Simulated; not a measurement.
# Sn2SeO (model structure): convergence and level of theory in optics

How far do the settings move the optical read-outs of Sn2SeO (model structure)? The cell was made here by substitution or stacking, whether or not such a phase is known.

Method: DFT, PBE, plane-wave PAW, default files, scalar-relativistic, independent-particle optical response without local fields.

Report form: the programs' logs are mostly left out.

## Step 1: The structure

The cell holds 4 atoms: 2 Sn, 1 Se and 1 O. Its edges and angles: a = 4.327 Å, b = 3.757 Å, c = 29.350 Å, α = 90.0°, β = 90.0°, γ = 90.0°. All S replaced by O in a single layer of Sn2SeS. Vacuum lies along c. The height across the vacuum is the one that the program set for its solve, not the one typed.

## Step 2: Relaxation

Spectra hang on bond lengths, so the cell is first brought to its minimum.

This step: DFT, PBE, plane-wave PAW, default files, scalar-relativistic, relaxation.

Input file input.yaml:

```yaml
crystal:
  lattice:
    - [4.32715422, 0.0, 0.0]
    - [0.0, 3.75668975, 0.0]
    - [0.0, 0.0, 18.98312964]
  atoms:
    - { symbol: Sn, position: [0.0, 0.0, 0.42690976] }
    - { symbol: Sn, position: [0.53604503, 0.5, 0.57309024] }
    - { symbol: Se, position: [0.39821977, 0.5, 0.44060383] }
    - { symbol: O, position: [0.89690045, 0.0, 0.55321112] }
  periodic: [true, true, false]
kpoints:
  mp_grid: { grid: [6, 7, 1] }
scf:
  occupations: { method: fermi_dirac, width: 0.05 }
hamiltonian:
  xc: pbe
  pseudopotentials: { kind: paw }
output:
  forces: true
  stress: true
relax:
  f_tol: 0.02
  max_steps: 50
  cell: {}
```

Command:

```bash
$ dft run input.yaml --threads 4 --pin off --max-ram 8192MiB --backend cpu --events-out ev --progress --plain --runs-dir out
```

The job ended after 34 s (4 threads of AMD EPYC 9R45, shared host; peak memory 0.97 GiB).

With the open boundary the program solves in a cell lengthened to 29.3 Å along the normal; volumes below are of that cell.

Step by step:

```csv
step,energy less that of the first step (eV),largest force component (eV/Å),volume (Å³)
1,0.0000,1.8991,477.11
2,-0.7115,0.9363,479.62
3,-0.8619,0.4848,484.63
4,-0.9323,0.1171,499.21
5,-0.9499,0.0764,509.26
6,-0.9585,0.0628,521.66
7,-0.9612,0.0577,521.50
8,-0.9621,0.0394,521.36
9,-0.9633,0.0155,521.38
10*,-0.9826,0.0148,521.38
11,-0.9860,0.0410,527.22
12,-0.9864,0.0258,531.95
13,-0.9848,0.0488,538.36
14,-0.9860,0.0133,536.68
15*,-0.9906,0.0135,536.68
16,-0.9906,0.0209,538.14
17,-0.9892,0.0857,542.48
18,-0.9903,0.0114,540.16
19*,-0.9912,0.0114,540.16
```

Relaxation steps marked * repeat the geometry before them on a plane-wave basis chosen anew for their cell, so energy and pressure can jump there. Relaxation step 17 was tried and not accepted.

The run keeps the 2 symmetry operations that it works with, so distortions that break them were not tested.

```csv
cell as run,before,after,change
a (Å),4.327,4.916,+13.6 %
b (Å),3.757,3.744,-0.3 %
```

The atoms that moved most (Å, along periodic axes as changes of fractional coordinates times the final cell, across vacuum about the mean position):

```csv
atom,dx,dy,dz,length
Sn2,0.517,0.000,0.044,0.519
O4,-0.283,0.000,-0.273,0.393
Se3,-0.113,0.000,0.153,0.190
Sn1,-0.121,0.000,0.077,0.144
```

The relaxed structure:

```cif
data_structure
_symmetry_space_group_name_H-M 'P 1'
_symmetry_Int_Tables_number 1
_cell_length_a 4.9162
_cell_length_b 3.7435
_cell_length_c 29.3499
_cell_angle_alpha 90.000
_cell_angle_beta 90.000
_cell_angle_gamma 90.000
_cell_volume 540.16
loop_
_atom_site_label
_atom_site_type_symbol
_atom_site_fract_x
_atom_site_fract_y
_atom_site_fract_z
_atom_site_occupancy
Sn1 Sn 0.97533 0.00000 0.27874 1
Sn2 Sn 0.64117 0.50000 0.37216 1
Se3 Se 0.37524 0.50000 0.29017 1
O4 O 0.83943 0.00000 0.34850 1
```

The relaxation ends with a largest force component of 0.011 eV/Å.

## Step 3: Spectrum

The spectrum is a sum over vertical transitions between filled and empty bands at the fixed density, so many empty bands are needed.

This step: DFT, PBE, plane-wave PAW, default files, scalar-relativistic, independent-particle optical response without local fields.

Input file input.yaml:

```yaml
crystal:
  lattice:
    - [4.916236559, 0.0, 0.0]
    - [0.0, 3.7435483206, 0.0]
    - [0.0, 0.0, 29.3499260054]
  atoms:
    - { symbol: Sn, position: [-0.0246718622, 0.0, 0.2787389874] }
    - { symbol: Sn, position: [0.6411725396, 0.5, 0.3721581607] }
    - { symbol: Se, position: [0.3752385009, 0.5, 0.2901724973] }
    - { symbol: O, position: [0.8394260716, 0.0, 0.3485025214] }
  periodic: [true, true, false]
kpoints:
  mp_grid: { grid: [6, 7, 1] }
scf:
  occupations: { method: fixed }
hamiltonian:
  xc: pbe
  pseudopotentials: { kind: paw }
output:
  optics:
    e_range: [0, 20]
    de: 0.05
    sigma: 0.1
    nscf_kmesh: { grid: [10, 12, 1] }
    bands: { spectra_wanted_up_to: 20 }
```

Wall time 90 s (4 threads); peak memory 3.3 GiB.

Numbers from this step:

* static polarisability along x: 4.372 Å
* onset (0.5 % absorbance, or the direct gap if higher): 1.587 eV
* strongest absorbance peak: 3.189 eV
* peak absorbance: 16.72 %
* least direct gap on the mesh: 1.551 eV
* bands summed: 178
* spectra valid up to: 27.94 eV
* program's estimate of the k-sum error in Im epsilon: 0.09 %
* electrons in the f-sum: 26.50

The absorbance of the free sheet has structure finer than the step of the table below, so its rows give means over 1 eV, whole bins alone (the curve runs from 0 to 20 eV). Peaks (eV: height): E ∥ x 2.6: 9.45, 3.2: 16.7, 3.9: 16.1, 4.7: 11.7, 5.1: 9.40, 7.3: 6.54; E ∥ y 3.4: 15.4, 5.2: 15.3, 5.8: 14.3, 7.8: 7.15.

Absorbance of the free sheet against photon energy; means over each step:

```csv
photon energy (eV),E ∥ x (%),E ∥ y (%)
1,8.4e-4,0.0300
2,3.52,3.13
3,11.4,7.87
4,12.9,10.2
5,8.75,13.7
6,5.90,10.2
7,5.63,6.80
8,4.67,6.44
9,5.38,6.13
10,5.54,4.56
11,4.60,3.51
12,3.52,3.12
13,2.77,2.75
14,2.14,2.01
15,1.92,1.87
16,1.93,1.68
17,1.72,1.53
18,1.40,1.33
19,1.33,1.09
```

## Step 4: Functional PBEsol

The cell stays as it is, so only the potential changes with the functional.

This step: DFT, PBEsol, plane-wave PAW, default files, scalar-relativistic, independent-particle optical response without local fields.

Edit input.yaml of step 3 so:

```diff
@@ -16,3 +16,3 @@
 hamiltonian:
-  xc: pbe
+  xc: pbesol
   pseudopotentials: { kind: paw }
```

Wall time 90 s (4 threads); peak memory 3.3 GiB; 5.6 min of CPU time.

Numbers from this step:

| Item | Value |
| --- | --- |
| static polarisability along x | 4.522 Å |
| onset (0.5 % absorbance, or the direct gap if higher) | 1.556 eV |
| strongest absorbance peak | 3.177 eV |
| peak absorbance | 17.21 % |
| least direct gap on the mesh | 1.509 eV |
| bands summed | 177 |
| spectra valid up to | 27.89 eV |
| program's estimate of the k-sum error in Im epsilon | 0.1 % |

The absorbance of the free sheet, E ∥ x has structure finer than the step of the table below, so its rows give means over 0.5 eV, whole bins alone (the curve runs from 0 to 20 eV). Peaks (eV: height): base run 2.65: 9.45, 3.20: 16.7, 3.85: 16.1, 4.70: 11.7, 5.10: 9.40, 7.30: 6.54; functional PBEsol 2.60: 9.58, 3.20: 17.1, 3.85: 15.8, 4.70: 11.5, 5.10: 9.33, 7.30: 6.51.

The runs together, line E ∥ x. The absorbance of the free sheet, E ∥ x by photon energy; means over each step:

```csv
photon energy (eV),base run (%),functional PBEsol (%)
1.0,0,0
1.5,0.695,0.974
2.0,3.64,3.92
2.5,7.00,7.46
3.0,11.9,12.4
3.5,13.2,13.4
4.0,14.5,14.1
4.5,9.88,9.81
5.0,8.68,8.36
5.5,6.64,6.48
6.0,6.35,6.22
6.5,4.92,4.93
7.0,5.81,5.66
7.5,5.63,5.76
8.0,4.53,4.72
8.5,4.47,4.44
9.0,5.67,5.67
9.5,5.49,5.65
10.0,5.49,5.44
10.5,5.59,5.54
11.0,4.38,4.33
11.5,4.25,4.27
12.0,3.45,3.44
12.5,2.90,2.85
13.0,2.86,2.80
13.5,2.43,2.34
14.0,2.08,2.03
14.5,2.05,2.03
15.0,1.80,1.79
15.5,1.98,1.97
16.0,2.00,2.00
16.5,1.83,1.81
17.0,1.69,1.68
17.5,1.56,1.55
18.0,1.37,1.35
18.5,1.35,1.33
19.0,1.35,1.33
19.5,1.28,1.27
```

The static polarisability goes from 4.37 to 4.52 Å, the least direct gap goes from 1.55 to 1.51 eV, the onset goes from 1.59 to 1.56 eV and the strongest peak goes from 3.19 to 3.18 eV, at about the same cost.

## Step 5: Coarser mesh, 4×6×1

The spectrum is a sum over the zone, so the mesh is the first thing to converge.

This step: DFT, PBE, plane-wave PAW, default files, scalar-relativistic, independent-particle optical response without local fields.

Edit input.yaml of step 4 so:

```diff
@@ -16,3 +16,3 @@
 hamiltonian:
-  xc: pbesol
+  xc: pbe
   pseudopotentials: { kind: paw }
@@ -23,3 +23,3 @@
     sigma: 0.1
-    nscf_kmesh: { grid: [10, 12, 1] }
+    nscf_kmesh: { grid: [4, 6, 1] }
     bands: { spectra_wanted_up_to: 20 }
```

The job ended after 29 s (4 threads; peak memory 2.5 GiB; 1.9 min of CPU time).

Read-outs, printed or worked out from the files:

| Quantity | Value |
| --- | --- |
| static polarisability along x | 4.370 Å |
| onset (0.5 % absorbance, or the direct gap if higher) | 1.587 eV |
| strongest absorbance peak | 3.189 eV |
| peak absorbance | 16.72 % |
| least direct gap on the mesh | 1.551 eV |
| bands summed | 178 |
| spectra valid up to | 27.97 eV |
| program's estimate of the k-sum error in Im epsilon | 0.13 % |
| electrons in the f-sum | 26.56 |

The absorbance of the free sheet, E ∥ x has structure finer than the step of the table below, so its rows give means over 0.5 eV, whole bins alone (the curve runs from 0 to 20 eV). Peaks (eV: height): base run 2.65: 9.45, 3.20: 16.7, 3.85: 16.1, 4.70: 11.7, 5.10: 9.40, 7.30: 6.54; coarser mesh, 4×6×1 2.65: 9.44, 3.20: 16.7, 3.85: 16.1, 4.70: 11.7, 5.10: 9.39, 7.30: 6.55.

The runs together, line E ∥ x. Table of absorbance of the free sheet, E ∥ x by photon energy; means over each step:

```csv
photon energy (eV),base run (%),"coarser mesh, 4×6×1 (%)"
1.0,0,0
1.5,0.695,0.694
2.0,3.64,3.63
2.5,7.00,7.00
3.0,11.9,11.9
3.5,13.2,13.2
4.0,14.5,14.5
4.5,9.88,9.87
5.0,8.68,8.68
5.5,6.64,6.64
6.0,6.35,6.35
6.5,4.92,4.92
7.0,5.81,5.81
7.5,5.63,5.63
8.0,4.53,4.53
8.5,4.47,4.46
9.0,5.67,5.66
9.5,5.49,5.49
10.0,5.49,5.49
10.5,5.59,5.59
11.0,4.38,4.37
11.5,4.25,4.25
12.0,3.45,3.45
12.5,2.90,2.91
13.0,2.86,2.85
13.5,2.43,2.43
14.0,2.08,2.08
14.5,2.05,2.05
15.0,1.80,1.80
15.5,1.98,1.98
16.0,2.00,2.00
16.5,1.83,1.83
17.0,1.69,1.69
17.5,1.56,1.56
18.0,1.37,1.37
18.5,1.35,1.35
19.0,1.35,1.35
19.5,1.28,1.28
```

The static polarisability stays at 4.37 Å, the least direct gap stays at 1.55 eV, the onset stays at 1.59 eV and the strongest peak stays at 3.19 eV, in 32 % of the base run's time.

## Step 6: Another setting tried

In this try the input is made faulty on purpose, to show what that does.

Edit input.yaml of step 5 so:

```diff
@@ -15,2 +15,3 @@
   occupations: { method: fixed }
+  max_iter: 60
 hamiltonian:
@@ -23,3 +24,4 @@
     sigma: 0.1
-    nscf_kmesh: { grid: [4, 6, 1] }
+    nscf_kmesh: { grid: [10, 12, 1] }
     bands: { spectra_wanted_up_to: 20 }
+    scheme: lorentzian
```

Wall time 0.01 s (4 threads); peak memory 0.032 GiB.

The run ended with an error.

The program's message: “Error: YAML parse error: error: line 27 column 5: unknown variant `lorentzian`, expected one of fermi_dirac, gaussian, methfessel_paxton”

The change that led to it: output.optics.scheme = "lorentzian".

The base run's input doesn't have this fault.

## Step 7: Scissors of 0.8 eV

The gap is opened by hand; the transitions move up and the static response falls.

Edit input.yaml of step 6 so:

```diff
@@ -15,3 +15,2 @@
   occupations: { method: fixed }
-  max_iter: 60
 hamiltonian:
@@ -24,4 +23,4 @@
     sigma: 0.1
+    scissors: 0.8
     nscf_kmesh: { grid: [10, 12, 1] }
     bands: { spectra_wanted_up_to: 20 }
-    scheme: lorentzian
```

Run time: 81 s. Hardware: 4 threads; peak memory 3.1 GiB.

Read-outs, printed or worked out from the files:

```
static polarisability along x                         : 3.550 Å
onset (0.5 % absorbance, or the direct gap if higher) : 2.369 eV
strongest absorbance peak                             : 3.987 eV
peak absorbance                                       : 19.98 %
least direct gap on the mesh                          : 2.351 eV
bands summed                                          : 168
spectra valid up to                                   : 27.65 eV
program's estimate of the k-sum error in Im epsilon   : 0.09 %
electrons in the f-sum                                : 25.60
```

The absorbance of the free sheet, E ∥ x has structure finer than the step of the table below, so its rows give means over 0.5 eV, whole bins alone (the curve runs from 0 to 20 eV). Peaks (eV: height): base run 2.65: 9.45, 3.20: 16.7, 3.85: 16.1, 4.70: 11.7, 5.10: 9.40, 7.30: 6.54; scissors of 0.8 eV 3.45: 11.9, 4.00: 19.9, 4.65: 18.8, 5.50: 13.4, 5.90: 10.7, 8.10: 7.21.

The runs together, line E ∥ x. The absorbance of the free sheet, E ∥ x by photon energy; means over each step:

```csv
photon energy (eV),base run (%),scissors of 0.8 eV (%)
1.0,0,0
1.5,0.695,0
2.0,3.64,2.8e-4
2.5,7.00,2.96
3.0,11.9,5.80
3.5,13.2,10.2
4.0,14.5,16.9
4.5,9.88,16.6
5.0,8.68,14.0
5.5,6.64,10.9
6.0,6.35,9.29
6.5,4.92,7.02
7.0,5.81,6.53
7.5,5.63,5.88
8.0,4.53,6.47
8.5,4.47,5.63
9.0,5.67,4.74
9.5,5.49,5.35
10.0,5.49,6.15
10.5,5.59,5.89
11.0,4.38,5.98
11.5,4.25,5.55
12.0,3.45,4.48
12.5,2.90,4.30
13.0,2.86,3.33
13.5,2.43,3.05
14.0,2.08,2.88
14.5,2.05,2.40
15.0,1.80,2.16
15.5,1.98,2.05
16.0,2.00,2.00
16.5,1.83,2.06
17.0,1.69,2.01
17.5,1.56,1.91
18.0,1.37,1.70
18.5,1.35,1.55
19.0,1.35,1.41
19.5,1.28,1.40
```

The static polarisability goes from 4.37 to 3.55 Å, the least direct gap goes from 1.55 to 2.35 eV, the onset goes from 1.59 to 2.37 eV and the strongest peak goes from 3.19 to 3.99 eV, at about the same cost.

## Step 8: Settings drawn wide

A run with unusual but legal settings.

Edit input.yaml of step 7 so:

```diff
@@ -15,2 +15,3 @@
   occupations: { method: fixed }
+  algorithm: direct_min
 hamiltonian:
@@ -23,4 +24,5 @@
     sigma: 0.1
-    scissors: 0.8
     nscf_kmesh: { grid: [10, 12, 1] }
     bands: { spectra_wanted_up_to: 20 }
+basis:
+  ecutrho_ratio: 8
```

The job ended after 97 s (4 threads; peak memory 3.4 GiB; 6.1 min of CPU time).

This step gave:

| Property | Result |
| --- | --- |
| static polarisability along x | 4.372 Å |
| onset (0.5 % absorbance, or the direct gap if higher) | 1.587 eV |
| strongest absorbance peak | 3.189 eV |
| peak absorbance | 16.72 % |
| least direct gap on the mesh | 1.551 eV |
| bands summed | 178 |
| spectra valid up to | 28.00 eV |
| electrons in the f-sum | 26.55 |

The absorbance of the free sheet, E ∥ x has structure finer than the step of the table below, so its rows give means over 0.5 eV, whole bins alone (the curve runs from 0 to 20 eV). Peaks (eV: height): base run 2.65: 9.45, 3.20: 16.7, 3.85: 16.1, 4.70: 11.7, 5.10: 9.40, 7.30: 6.54; settings drawn wide 2.65: 9.45, 3.20: 16.7, 3.85: 16.1, 4.70: 11.7, 5.10: 9.41, 7.30: 6.56.

The runs together, line E ∥ x. Absorbance of the free sheet, E ∥ x against photon energy; means over each step:

```csv
photon energy (eV),base run (%),settings drawn wide (%)
1.0,0,0
1.5,0.695,0.695
2.0,3.64,3.64
2.5,7.00,7.00
3.0,11.9,11.9
3.5,13.2,13.2
4.0,14.5,14.5
4.5,9.88,9.88
5.0,8.68,8.68
5.5,6.64,6.64
6.0,6.35,6.35
6.5,4.92,4.93
7.0,5.81,5.81
7.5,5.63,5.64
8.0,4.53,4.53
8.5,4.47,4.47
9.0,5.67,5.66
9.5,5.49,5.50
10.0,5.49,5.48
10.5,5.59,5.59
11.0,4.38,4.38
11.5,4.25,4.25
12.0,3.45,3.45
12.5,2.90,2.91
13.0,2.86,2.86
13.5,2.43,2.42
14.0,2.08,2.08
14.5,2.05,2.05
15.0,1.80,1.80
15.5,1.98,1.98
16.0,2.00,2.00
16.5,1.83,1.83
17.0,1.69,1.69
17.5,1.56,1.57
18.0,1.37,1.37
18.5,1.35,1.35
19.0,1.35,1.34
19.5,1.28,1.28
```

The static polarisability stays at 4.37 Å, the least direct gap stays at 1.55 eV, the onset stays at 1.59 eV and the strongest peak stays at 3.19 eV, at about the same cost.

## Step 9: Cost and result

Missteps, static runs and runs along another axis are left out of this table.

Times are for 4 threads of AMD EPYC 9R45, shared host. The series side by side:

```csv
no.,run,static polarisability along x (Å),least direct gap on the mesh (eV),"onset (0.5 % absorbance, or the direct gap if higher) (eV)",strongest absorbance peak (eV),time,memory (GiB)
1,spectrum,4.372,1.551,1.587,3.189,90 s,3.3
2,functional PBEsol,4.522,1.509,1.556,3.177,90 s,3.3
3,"coarser mesh, 4×6×1",4.370,1.551,1.587,3.189,29 s,2.5
4,scissors of 0.8 eV,3.550,2.351,2.369,3.987,81 s,3.1
5,settings drawn wide,4.372,1.551,1.587,3.189,97 s,3.4
```

## Step 10: Outcome

```
static polarisability along x                         : 4.37 Å
onset (0.5 % absorbance, or the direct gap if higher) : 1.59 eV
strongest absorbance peak                             : 3.19 eV
peak absorbance                                       : 16.7 %
```

In words: The static polarisability, missteps apart, moves most in “scissors of 0.8 eV” (-19 %) and “functional PBEsol” (+3 %). It changes by under 1 % in “coarser mesh, 4×6×1” and “settings drawn wide”. In the base run the highest peak of the absorbance is 16.7 % of normally incident light, at 3.19 eV (E ∥ x, up to 20 eV). Across the runs of step 9 the static polarisability along x runs from 3.55 Å (scissors of 0.8 eV) to 4.52 Å (functional PBEsol), while the wall time spans a factor of 3.4. Excitons and phonon-assisted transitions are missing, and so are local fields; PBE gaps are as a rule too small, which pulls the onset down and the polarisability up. In the base run ε includes the program's bounded estimate of what the bands above those summed add. Spin-orbit coupling is left out although heavy atoms are present. In the base run the cell is 29.3 Å high, and the in-plane polarisability is (ε − 1) times that height over 4π; a run in another cell uses its own height.

[Logs are printed without paths, hosts, clocks, repeated set-up lines and the standing remarks that a program may print on its own settings, such as how far it seeks lower states.]

[Hosts, paths, dates, database ids (printed as entryN), source tags and the programs' standing remarks are cut or masked in the printed files.]
